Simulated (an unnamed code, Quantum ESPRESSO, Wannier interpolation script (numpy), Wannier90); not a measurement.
**AlPt: spin Hall conductivity from Wannier functions**

Wanted: a Wannier model of AlPt with spin–orbit coupling and its spin Hall conductivity.

Program: the unnamed code. Level of theory: PBEsol, plane waves, spinors with spin–orbit coupling; Wannier interpolation. Results are calculated unless marked as measured.

## Step 1: Starting point

It takes space group Pm-3m (No. 221, cubic). Conventional cell: a = 3.092 Å, b = 3.092 Å, c = 3.092 Å, α = 90.00°, β = 90.00°, γ = 90.00°. Nearest to Al lie 8 Pt at 2.68 Å. Nearest to Pt lie 8 Al at 2.68 Å. Farther neighbours are not listed.

The cell is taken from the Materials Project. The cell comes from a database of computed structures and need not be a phase that has been made.

## Step 2: The state with spin–orbit coupling

A spin Hall current needs spin–orbit coupling here, so the states are spinors from the start. The run fixes the density and the energy scale for the windows of the Wannier step. A path through the zone is solved too, as a test for the model.

input.yaml

```yaml
crystal:
  lattice:
    - [3.091546, 0.0, 0.0]
    - [0.0, 3.091546, 0.0]
    - [0.0, 0.0, 3.091546]
  atoms:
    - { symbol: Al, position: [0.0, 0.0, 0.0] }
    - { symbol: Pt, position: [0.5, 0.5, 0.5] }
kpoints:
  mp_grid: { grid: [7, 7, 7] }
  band_path:
    path:
      - [0.0, 0.0, 0.0]
      - [0.0, 0.5, 0.0]
      - [0.5, 0.5, 0.0]
      - [0.0, 0.0, 0.0]
      - [0.5, 0.5, 0.5]
      - [0.0, 0.5, 0.0]
    npoints: 15
scf:
  occupations: { method: fermi_dirac, width: 0.05 }
  n_extra_bands: 15
  max_iter: 120
hamiltonian:
  xc: pbesol
magnetization:
  noncollinear: true
  spin_orbit: true
output:
  write_bands: true
  eigenvalues: true
checkpoint:
  write: ck
```

On the command line:

```console
dft run input.yaml --threads 2 --pin off --max-ram 6144MiB --backend cpu --events-out ev --progress --plain --runs-dir out
```

Numbers of over 12 decimals in the logs are rounded to 6 here.

Output:

```text
scf.n_extra_bands = 15 over 21 filled bands (N_el = 21.0): the run solves 36 bands
Engine: dft, aarch64-unknown-linux-gnu
Pseudopotentials: kind: paw_fr
Pseudopotential: Al, paw_fr, valence charge 3, recommended cutoff 420 eV (normal), Al.paw#standard-fr
Pseudopotential: Pt, paw_fr, valence charge 18, recommended cutoff 420 eV (normal), Pt.paw#standard-fr
Functional definition: PBEsol
  exchange = pbesol_x
  correlation = pbesol_c
non-collinear run that drives no moment, with spin-orbit: no starting moment large enough to seed its density (crystal.atoms[].spin), no starting occupations that ask for one, no magnetisation constraint and no magnetic field, so the semilocal B_xc is pinned to zero
Crystal: 2 atoms, lattice volume = 29.548 Å³
Basis set: ecut = 420 eV, 587 PW (Γ)
Bands: 36, of which v1, the nominal top of the filled ones, is band 21 counted from 1 (20 counted from 0)
Symmetry: 48 space group operations + 48 with time reversal
Magnetic group: BNS 221.93 (UNI 1595), of the structure as read, at distance tolerance 3.1e-5 Å
k-points: 20 of 343
Projection manifold: j_resolved (fully-relativistic pseudo-atomic orbitals)
Non-local potential: Al, projectors of the file, l = 0: 2, l = 1: 4, l = 2: 2
Non-local potential: Pt, projectors of the file, l = 0: 3, l = 1: 4, l = 2: 4, l = 3: 2
PAW form: soft (Blöchl's): semilocal exchange-correlation on the pseudo side does not see the compensation charge
PAW frozen core: Al, regenerated for the run's functional, and the local potential with it (the file was generated under x = pbe(κ = 0.804, μ = 0.219515), c = pbe(β = 0.066725))
PAW frozen core: Pt, regenerated for the run's functional, and the local potential with it (the file was generated under x = pbe(κ = 0.804, μ = 0.219515), c = pbe(β = 0.066725))
PAW one-centre angular grid: Al, 110 points (default); XC on 64 Gauss nodes
PAW one-centre angular grid: Pt, 590 points (default); XC on 64 Gauss nodes
Initial density: superposition of atomic densities (chi_scale 0.1, normalization cell, long waves kept (reshape's long-wave potential 0.00 eV rms))
Initial wavefunctions: pseudopotential atomic-orbital guess
Functional: x = pbesol(κ = 0.804, μ = 0.123457), c = pbesol(β = 0.046)
SCF iter   1: F=—  HF=-12944.913910 eV  |F-HF|=—  |Δ(HF+E_count)|=         —  Δρ=9.17e-2  dr2=3.02e0  dr2_m=0.00e0 (ungated)  ethr=3.10e-3  |M|=0.00e0 ∫|m|=0.00e0 μB  |m|>n=0.0e0 m-floor=0.0e0 τ_xc=0.0e0  β_m=0.30  ⟨swp⟩=6.1  Hψ=1996  notcnv=0  defer=34
preconditioner: auto → none  [insulator: Δε(μ)=0.374 eV  Ē_g=12.768 eV  σ=0.050 eV  W_gap=0.86  n_scr=6 (ndim 8)  ℏωp=24.6 eV  f_vac=0.000  D(μ)=0.40/eV (n_scr^D=0)  ε∞_Penn≈4.7]
SCF iter   2: F=—  HF=-12944.191713 eV  |F-HF|=—  |Δ(HF+E_count)|=   7.22e-1  Δρ=2.66e-2  dr2=1.52e-1  dr2_m=0.00e0 (ungated)  ethr=3.10e-3  |M|=0.00e0 ∫|m|=0.00e0 μB  |m|>n=0.0e0 m-floor=0.0e0 τ_xc=0.0e0  β_m=0.30  ⟨swp⟩=2.5  Hψ=665  notcnv=0  defer=170
SCF iter   3: F=—  HF=-12944.154802 eV  |F-HF|=—  |Δ(HF+E_count)|=   3.69e-2  Δρ=1.81e-2  dr2=6.30e-2  dr2_m=0.00e0 (ungated)  ethr=7.24e-4  |M|=0.00e0 ∫|m|=0.00e0 μB  |m|>n=0.0e0 m-floor=0.0e0 τ_xc=0.0e0  β_m=0.56  ⟨swp⟩=2.0  Hψ=418  notcnv=0  defer=174
SCF iter   4: F=—  HF=-12944.129933 eV  |F-HF|=—  |Δ(HF+E_count)|=   2.49e-2  Δρ=5.91e-3  dr2=6.62e-3  dr2_m=0.00e0 (ungated)  ethr=3.00e-4  |M|=0.00e0 ∫|m|=0.00e0 μB  |m|>n=0.0e0 m-floor=0.0e0 τ_xc=0.0e0  β_m=0.68  ⟨swp⟩=2.0  Hψ=331  notcnv=0  defer=176
SCF iter   5: F=—  HF=-12944.127222 eV  |F-HF|=—  |Δ(HF+E_count)|=   2.71e-3  Δρ=8.81e-4  dr2=1.53e-4  dr2_m=0.00e0 (ungated)  ethr=3.15e-5  |M|=0.00e0 ∫|m|=0.00e0 μB  |m|>n=0.0e0 m-floor=0.0e0 τ_xc=0.0e0  β_m=0.84  ⟨swp⟩=1.9  Hψ=337  notcnv=0  defer=176
SCF iter   6: F=—  HF=-12944.127167 eV  |F-HF|=—  |Δ(HF+E_count)|=   5.47e-5  Δρ=6.89e-5  dr2=1.10e-6  dr2_m=0.00e0 (ungated)  ethr=7.26e-7  |M|=0.00e0 ∫|m|=0.00e0 μB  |m|>n=0.0e0 m-floor=0.0e0 τ_xc=0.0e0  β_m=0.92  ⟨swp⟩=2.4  Hψ=445  notcnv=0  defer=176
SCF iter   7: F=—  HF=-12944.127169 eV  |F-HF|=—  |Δ(HF+E_count)|=   1.50e-6  Δρ=7.00e-6  dr2=5.84e-9  dr2_m=0.00e0 (ungated)  ethr=4.76e-10  |M|=0.00e0 ∫|m|=0.00e0 μB  |m|>n=0.0e0 m-floor=0.0e0 τ_xc=0.0e0  β_m=0.85  ⟨swp⟩=7.8  Hψ=1592  notcnv=0
SCF iter   8: F=-12944.127169 eV  HF=-12944.127169 eV  |F-HF|=5.09e-11  |Δ(HF+E_count)|=   2.09e-9  Δρ=4.46e-7  dr2=5.87e-11  dr2_m=0.00e0 (ungated)  ethr=2.78e-11  |M|=0.00e0 ∫|m|=0.00e0 μB  |m|>n=0.0e0 m-floor=0.0e0 τ_xc=0.0e0  ⟨swp⟩=1.0  Hψ=903  notcnv=0
SCF 1 converged in 8 iterations: F = -12944.127169 eV  dr2 = 5.87e-11
  greatest PAW one-centre occupation: 1.000 electrons in one spin orbital (limit 2), on the Pt atom at site 1 (counted from 0), in its partial waves of l = 0
NSCF: frozen V_eff on 76 k-points
SCF converged after 8 iterations
Magnetization: |M| = 0.0000 μB,  M = (+0.0000, +0.0000, +0.0000) μB
Absolute magnetization: 0.0000 μB (∫|m|)
  site 0: m = (+0.0000, +0.0000, +0.0000) μB, |m| = 0.0000 μB  (R = 1.10 Å)
  site 1: m = (+0.0000, +0.0000, +0.0000) μB, |m| = 0.0000 μB  (R = 1.10 Å)
Free energy (F): -12944.127169 eV
Harris-Foulkes:  -12944.127169 eV  (|F-HF|=5.09e-11)
Internal energy: -12944.123511 eV  (E = F + TS)
E sigma→0 (E₀):  -12944.125340 eV
Entropy (-TS):   -0.003658 eV (-1.829 meV/atom)
Fermi energy:    16.987898 eV
--- Per-component energies (eV) ---
  E_band       = -228.249388
  E_kinetic    = 664.132375
  E_local      = -2148.020369  (includes V_loc(G=0)·N_el)
  E_nonlocal   = 199.863928
  E_hartree    = 839.953076
  E_xc         = -301.534287
  E_vxc        = -334.031134  (∫ρ·V_xc dr)
  E_paw        = -9796.760737  (= ΣΔE_a)
  E_vpaw       = -290.100132  (= ΣTr[D̂ρ^β])
  E_aug_tail   = 0.000157  (compensation charges beyond the density's cutoff)
  E_ewald      = -2402.069067
  E_core_change = 0.311413  (= ΣΔE_core)
  E_smearing   = -0.003658  (= −TS)
  E_closure    = 0.000000  (closes the sum)
  Σ components = -12944.127169   (vs F -12944.127169, Δ=0.00e0)
--- Band table (eV; the first three rows and the last of 20) ---
  k-point 0: bands = [... 17 lower, 13.9696, 14.7455, 14.7455, 19.9879, 19.9879, 20.9101, 20.9101, 20.9101, ... 11 higher]
  k-point 1: bands = [... 17 lower, 13.8528, 14.5590, 14.5590, 18.8386, 18.8386, 20.9676, 20.9676, 21.5678, ... 11 higher]
  k-point 2: bands = [... 17 lower, 13.4169, 14.4653, 14.4653, 16.7653, 16.7653, 22.4605, 22.4605, 23.1358, ... 11 higher]
  k-point 19: bands = [... 17 lower, 15.0678, 16.5403, 16.5403, 17.9070, 17.9070, 18.5675, 18.5675, 19.2143, ... 11 higher]
```

Wall time 5.2 s (2 threads of Arm Neoverse V2, shared host); peak memory 0.37 GiB.

Reading the cycles: dr2 is the Hartree energy of the density residual (eV), the measure of convergence; HF is the Harris–Foulkes estimate of the energy, which meets the free energy F at convergence.

This step gave:

| Property | Result |
| --- | --- |
| Fermi energy | 16.99 eV |

The run, held to time reversal, converged; its Fermi energy lies at 16.99 eV on this program's zero.

## Step 3: Wannier functions

Hall sums need up to millions of k-points, far too many to solve directly. Wannier functions carry the Hamiltonian from a coarse mesh to any point. States in the frozen window are kept exactly on the mesh, and the wide outer window gives the s and p orbitals states to project on.

Trial orbitals: Al 3s, Al 3p, Pt 6s, Pt 6p and Pt 5d (26 spinor functions). The windows are counted from the Fermi energy of the run before: outer to 41.3 eV above it, frozen to 3.0 eV.

input.yaml, the sections that differ from step 2:

```yaml
kpoints:
  mp_grid: { grid: [7, 7, 7] }
checkpoint:
  read: ck
output:
  wannier:
    kmesh: [5, 5, 5]
    projections:
      - { species: Al, l: s, shell: 3 }
      - { species: Al, l: p, shell: 3 }
      - { species: Pt, l: s, shell: 6 }
      - { species: Pt, l: p, shell: 6 }
      - { species: Pt, l: d, shell: 5 }
    seedname: w
    disentanglement:
      window: [5.1, 58.31]
      frozen_window: [5.1, 19.99]
      conv_tol: 1.0e-07
      mix: 0.5
    minimise: true
    conv_tol: 1.0e-05
    max_iter: 1500
    write_tb: true
# crystal, scf, hamiltonian, magnetization: as in step 2
```

Output:

```text
Pt: the file doesn't list 6p, so it is added from the neutral free atom; the dataset's partial waves leave at most 1.5e-2 of an orbital's norm unspanned inside its sphere
[...]
Crystal: 2 atoms, lattice volume = 29.548 Å³
Basis set: ecut = 420 eV, 587 PW (Γ)
Bands: 36, of which v1, the nominal top of the filled ones, is band 21 counted from 1 (20 counted from 0)
[... 1 set-up line left out ...]
[...]
k-points: 20 of 343
Projection manifold: j_resolved (fully-relativistic pseudo-atomic orbitals)
[...]
Stability of the state it starts from, as read at its close in the noncollinear treatment: not read negative (Ritz values of 1 − χ₀K, real part plus size of imaginary part, from 0.92 to 1.0, by its mixing steps under the symmetry group of the SCF that read it)
[...]
iter 1 solved again at ethr=1.76e-6 eV; its pass at ethr=3.10e-3 eV (dr2=3.70e-4 eV) is discarded
SCF iter   1: F=—  HF=-12944.127172 eV  |F-HF|=—  |Δ(HF+E_count)|=         —  Δρ=7.99e-7  dr2=8.03e-11  dr2_m=0.00e0 (ungated)  ethr=1.76e-6  |M|=0.00e0 ∫|m|=0.00e0 μB  |m|>n=0.0e0 m-floor=0.0e0 τ_xc=0.0e0  β_m=0.30  ⟨swp⟩=3.2  Hψ=2760  notcnv=0
eigensolver tolerance schedule: the retry pair's looser diagonalisation over-reported the residual by 4608973.25 of it (diagonalisation noise at an unbounded share of the residual, at the tolerance the schedule requests for it); recorded, not acted on — ethr = c·dr2/N_el stays at c = 1.0e-1
[...]
SCF iter   2: F=—  HF=-12944.127169 eV  |F-HF|=—  |Δ(HF+E_count)|=   3.30e-6  Δρ=5.06e-7  dr2=2.24e-11  dr2_m=0.00e0 (ungated)  ethr=1.00e-12  |M|=0.00e0 ∫|m|=0.00e0 μB  |m|>n=0.0e0 m-floor=0.0e0 τ_xc=0.0e0  β_m=0.28  ⟨swp⟩=7.0  Hψ=1590  notcnv=0
SCF iter   3: F=-12944.127169 eV  HF=-12944.127169 eV  |F-HF|=0.00e0  |Δ(HF+E_count)|=  1.82e-12  Δρ=3.78e-7  dr2=1.20e-11  dr2_m=0.00e0 (ungated)  ethr=1.00e-12  |M|=0.00e0 ∫|m|=0.00e0 μB  |m|>n=0.0e0 m-floor=0.0e0 τ_xc=0.0e0  ⟨swp⟩=1.0  Hψ=803  notcnv=0
SCF 1 converged in 3 iterations: F = -12944.127169 eV  dr2 = 1.20e-11
[...]
NSCF: frozen V_eff on 12 k-points
the Wannier pass solved 12 of the 125 points of its mesh, and has the states at the others by symmetry: states obtained by the crystal's operations at points that were solved too leave a residual of 5.10e-13 eV (read by the count's bands and the next), within 5.56e-6 eV
[...]
SCF converged after 3 iterations
Magnetization: |M| = 0.0000 μB,  M = (+0.0000, +0.0000, +0.0000) μB
Absolute magnetization: 0.0000 μB (∫|m|)
  site 0: m = (+0.0000, +0.0000, +0.0000) μB, |m| = 0.0000 μB  (R = 1.10 Å)
  site 1: m = (+0.0000, +0.0000, +0.0000) μB, |m| = 0.0000 μB  (R = 1.10 Å)
Free energy (F): -12944.127169 eV
[...]
Internal energy: -12944.123511 eV  (E = F + TS)
E sigma→0 (E₀):  -12944.125340 eV
Entropy (-TS):   -0.003658 eV (-1.829 meV/atom)
Fermi energy:    16.987901 eV
[...]
--- Band table (eV; the first three rows and the last of 20) ---
  k-point 0: bands = [... 17 lower, 13.9696, 14.7455, 14.7455, 19.9879, 19.9879, 20.9101, 20.9101, 20.9101, ... 11 higher]
  k-point 1: bands = [... 17 lower, 13.8528, 14.5590, 14.5590, 18.8386, 18.8386, 20.9676, 20.9676, 21.5678, ... 11 higher]
  k-point 2: bands = [... 17 lower, 13.4169, 14.4653, 14.4653, 16.7653, 16.7653, 22.4605, 22.4605, 23.1358, ... 11 higher]
  k-point 19: bands = [... 17 lower, 15.0678, 16.5403, 16.5403, 17.9070, 17.9070, 18.5675, 18.5675, 19.2143, ... 11 higher]
Wannier search: line search 1 of at most 1500: gauge-dependent spread (as the search counts it) 14.7807474 Å², largest recent change 7.3e0 Å² and fall left 9.9e-2 Å² against conv_tol 1.0e-5 Å², 0 stops escaped
WARN: <dir> by an estimate from the overlaps, the levels of the selected subspace lie 0.024 eV from the frozen bands on average, midway between mesh points. Up to 0.02 eV counts as a good interpolation. More projections, another frozen window or a finer output.wannier.kmesh can bring them closer
```

Elapsed: 18 s, on 2 threads; peak memory 0.64 GiB.

Numbers from this step:

| Quantity | Value |
| --- | --- |
| gauge-invariant spread | 21.56 Å² |
| total spread | 28.10 Å² |
| line searches of the spread | 70 |
| subspace iterations | 127 |
| mean miss of frozen states between mesh points | 0.02431 eV |

The run warns that some states missed the solver's threshold; the test on the path below shows whether that reached the model.

## Step 4: Sums over the zone

The spin Berry curvature peaks sharply where spin–orbit coupling splits states near the Fermi energy, so the sum is repeated on finer meshes, and a temperature smooths the occupation step.

A script picks the subspace from the projections, lowers the spread by a short descent, and takes spin and orbital operators from the orthonormalised projections. Pairs of states closer than 0.02 eV are damped in the spin and orbital sums (the key broadening serves the optics alone). Meshes are rounded to multiples of the Wannier mesh, and the results are averaged over the point group, which imposes its zeros and equalities. The tops of the windows are set anew from the energies on the Wannier mesh. The key l_leaves_out drops the listed p shells from the orbital operator. 

berry.in

```
seed = w
model = projections
fermi_energy = 16.98790
temperature = 300
threads = 2
electrons = 13
meshes = 30 30 30  70 70 70  100 100 100
reduce_mesh = true
outer_window = 5.1 57.51
frozen_window = 5.1 19.99
subspace_iterations = 15
spread_steps = 150
start = atomic
l_leaves_out = 4  # p shells of the metals
broadening = 0.1
bands_file = bands.tsv
path = 0 0 0  0 0.5 0  0.5 0.5 0  0 0 0  0.5 0.5 0.5  0 0.5 0
check_window = 1.5
```

On the command line:

```console
python berry.py berry.in
```

Output:

```text
Wannier interpolation of Berry-phase quantities

 bands 76, functions 26, k-points 125 (5 5 5), neighbours 6
 states in the outer window: 56 to 66; frozen: 14 to 18
 subspace: Omega_I = 21.4956 A^2 after 15 iterations; least singular value of the projections 9.32e-02; spread descent 49 steps; share on the trial orbitals 0.9858
 total spread 35.8207 A^2
   n      centre (A)                     spread (A^2)
   1    0.0000    0.0000    0.0000     1.3848
   2    0.0000    0.0000    0.0000     1.3848
   3    0.0000    0.0000    0.0000     1.4269
   4    0.0000    0.0000    0.0000     1.4269
   5    0.0000    0.0000    0.0000     1.4270
   6    0.0000    0.0000    0.0000     1.4270
[...]
sums are averaged over 96 operations of the point group (48 with time reversal)
 Fermi level of the model for 13 electrons at 300 K: 16.7660 eV (-222 meV from the typed one)

 bands on the path within 1.5 eV of the Fermi level: miss against the run's own, r.m.s. 58.3 meV, largest 191 meV (302 levels)
 model ready after 11 s

 anomalous Hall conductivity at the Fermi level (S/cm)
   mesh            T = 0: yz          zx          xy    |  T: yz          zx          xy       seconds   points summed
   30   30   30          0.0         0.0         0.0  |         0.0         0.0         0.0      15.1     27000
   70   70   70          0.0         0.0         0.0  |         0.0         0.0         0.0       8.5     15000
  100  100  100          0.0         0.0         0.0  |         0.0         0.0         0.0      20.0     35750
 mesh 30 30 30: spin Hall z:xy x:yz y:zx     437.3     437.3     437.3; orbital     173.0     173.0     173.0; Nernst   0.000   0.000   0.000
 mesh 70 70 70: spin Hall z:xy x:yz y:zx     428.7     428.7     428.7; orbital     185.1     185.1     185.1; Nernst   0.000   0.000   0.000
 mesh 100 100 100: spin Hall z:xy x:yz y:zx     427.7     427.7     427.7; orbital     186.3     186.3     186.3; Nernst   0.000   0.000   0.000
 largest part removed by the averaging on the shifted mesh 30 30 30 (noise of model and mesh): ahc 0, shc 12, ohc 41

 at the Fermi level, T = 300 K: states below 13.000, density of states 0.759 /eV a cell
[...]
plasma energies xx yy zz (eV):    7.250    7.250    7.250
[...]
spin Hall conductivity ((hbar/e) S/cm); rows current, columns field
   x         0.0        0.0        0.0
             0.0        0.0      427.7
             0.0     -427.7        0.0
   y         0.0        0.0     -427.7
             0.0        0.0        0.0
           427.7        0.0        0.0
   z         0.0      427.7        0.0
          -427.7        0.0        0.0
             0.0        0.0        0.0
 orbital (atom-centred) Hall conductivity ((hbar/e) S/cm); rows current, columns field
   x         0.0        0.0        0.0
             0.0        0.0      186.3
             0.0     -186.3        0.0
   y         0.0        0.0     -186.3
             0.0        0.0        0.0
           186.3        0.0        0.0
   z         0.0      186.3        0.0
          -186.3        0.0        0.0
             0.0        0.0        0.0
[...]
done after 55 s
```

The job ended after 55 s (2 threads; peak memory 0.38 GiB; 1.7 min of CPU time).

The model misses the run's bands near the Fermi energy by more than 50 meV r.m.s. or 400 meV, so its sums are not taken as properties.

This step gave:

```
least singular value of the projections            : 0.09319
miss along the path near the Fermi energy, r.m.s.  : 0.05827 eV
miss along the path near the Fermi energy, largest : 0.1913 eV
```

## Step 5: Results

```
Hall conductivities : none obtained
```

In words: No Hall value is taken from this chain: the model missed its limits, as told above.

[Logs and program files are shortened in this print: banners, set-up blocks, solver, clock and traceback lines can be left out without a mark of their own.]

[Logs are printed without paths, hosts, clocks, repeated set-up lines and the standing remarks that a program may print on its own settings, such as how far it seeks lower states.]

[Hosts, paths, dates, database ids (printed as entryN), source tags and the programs' standing remarks are cut or masked in the printed files.]

[Where a cell is said to come from a database of computed structures, the database is the Materials Project.]

[Lattice constants of own cells that a recipe calls measured were typed without a cited source.]

[This study's Quantum ESPRESSO runs used version 7.5.]
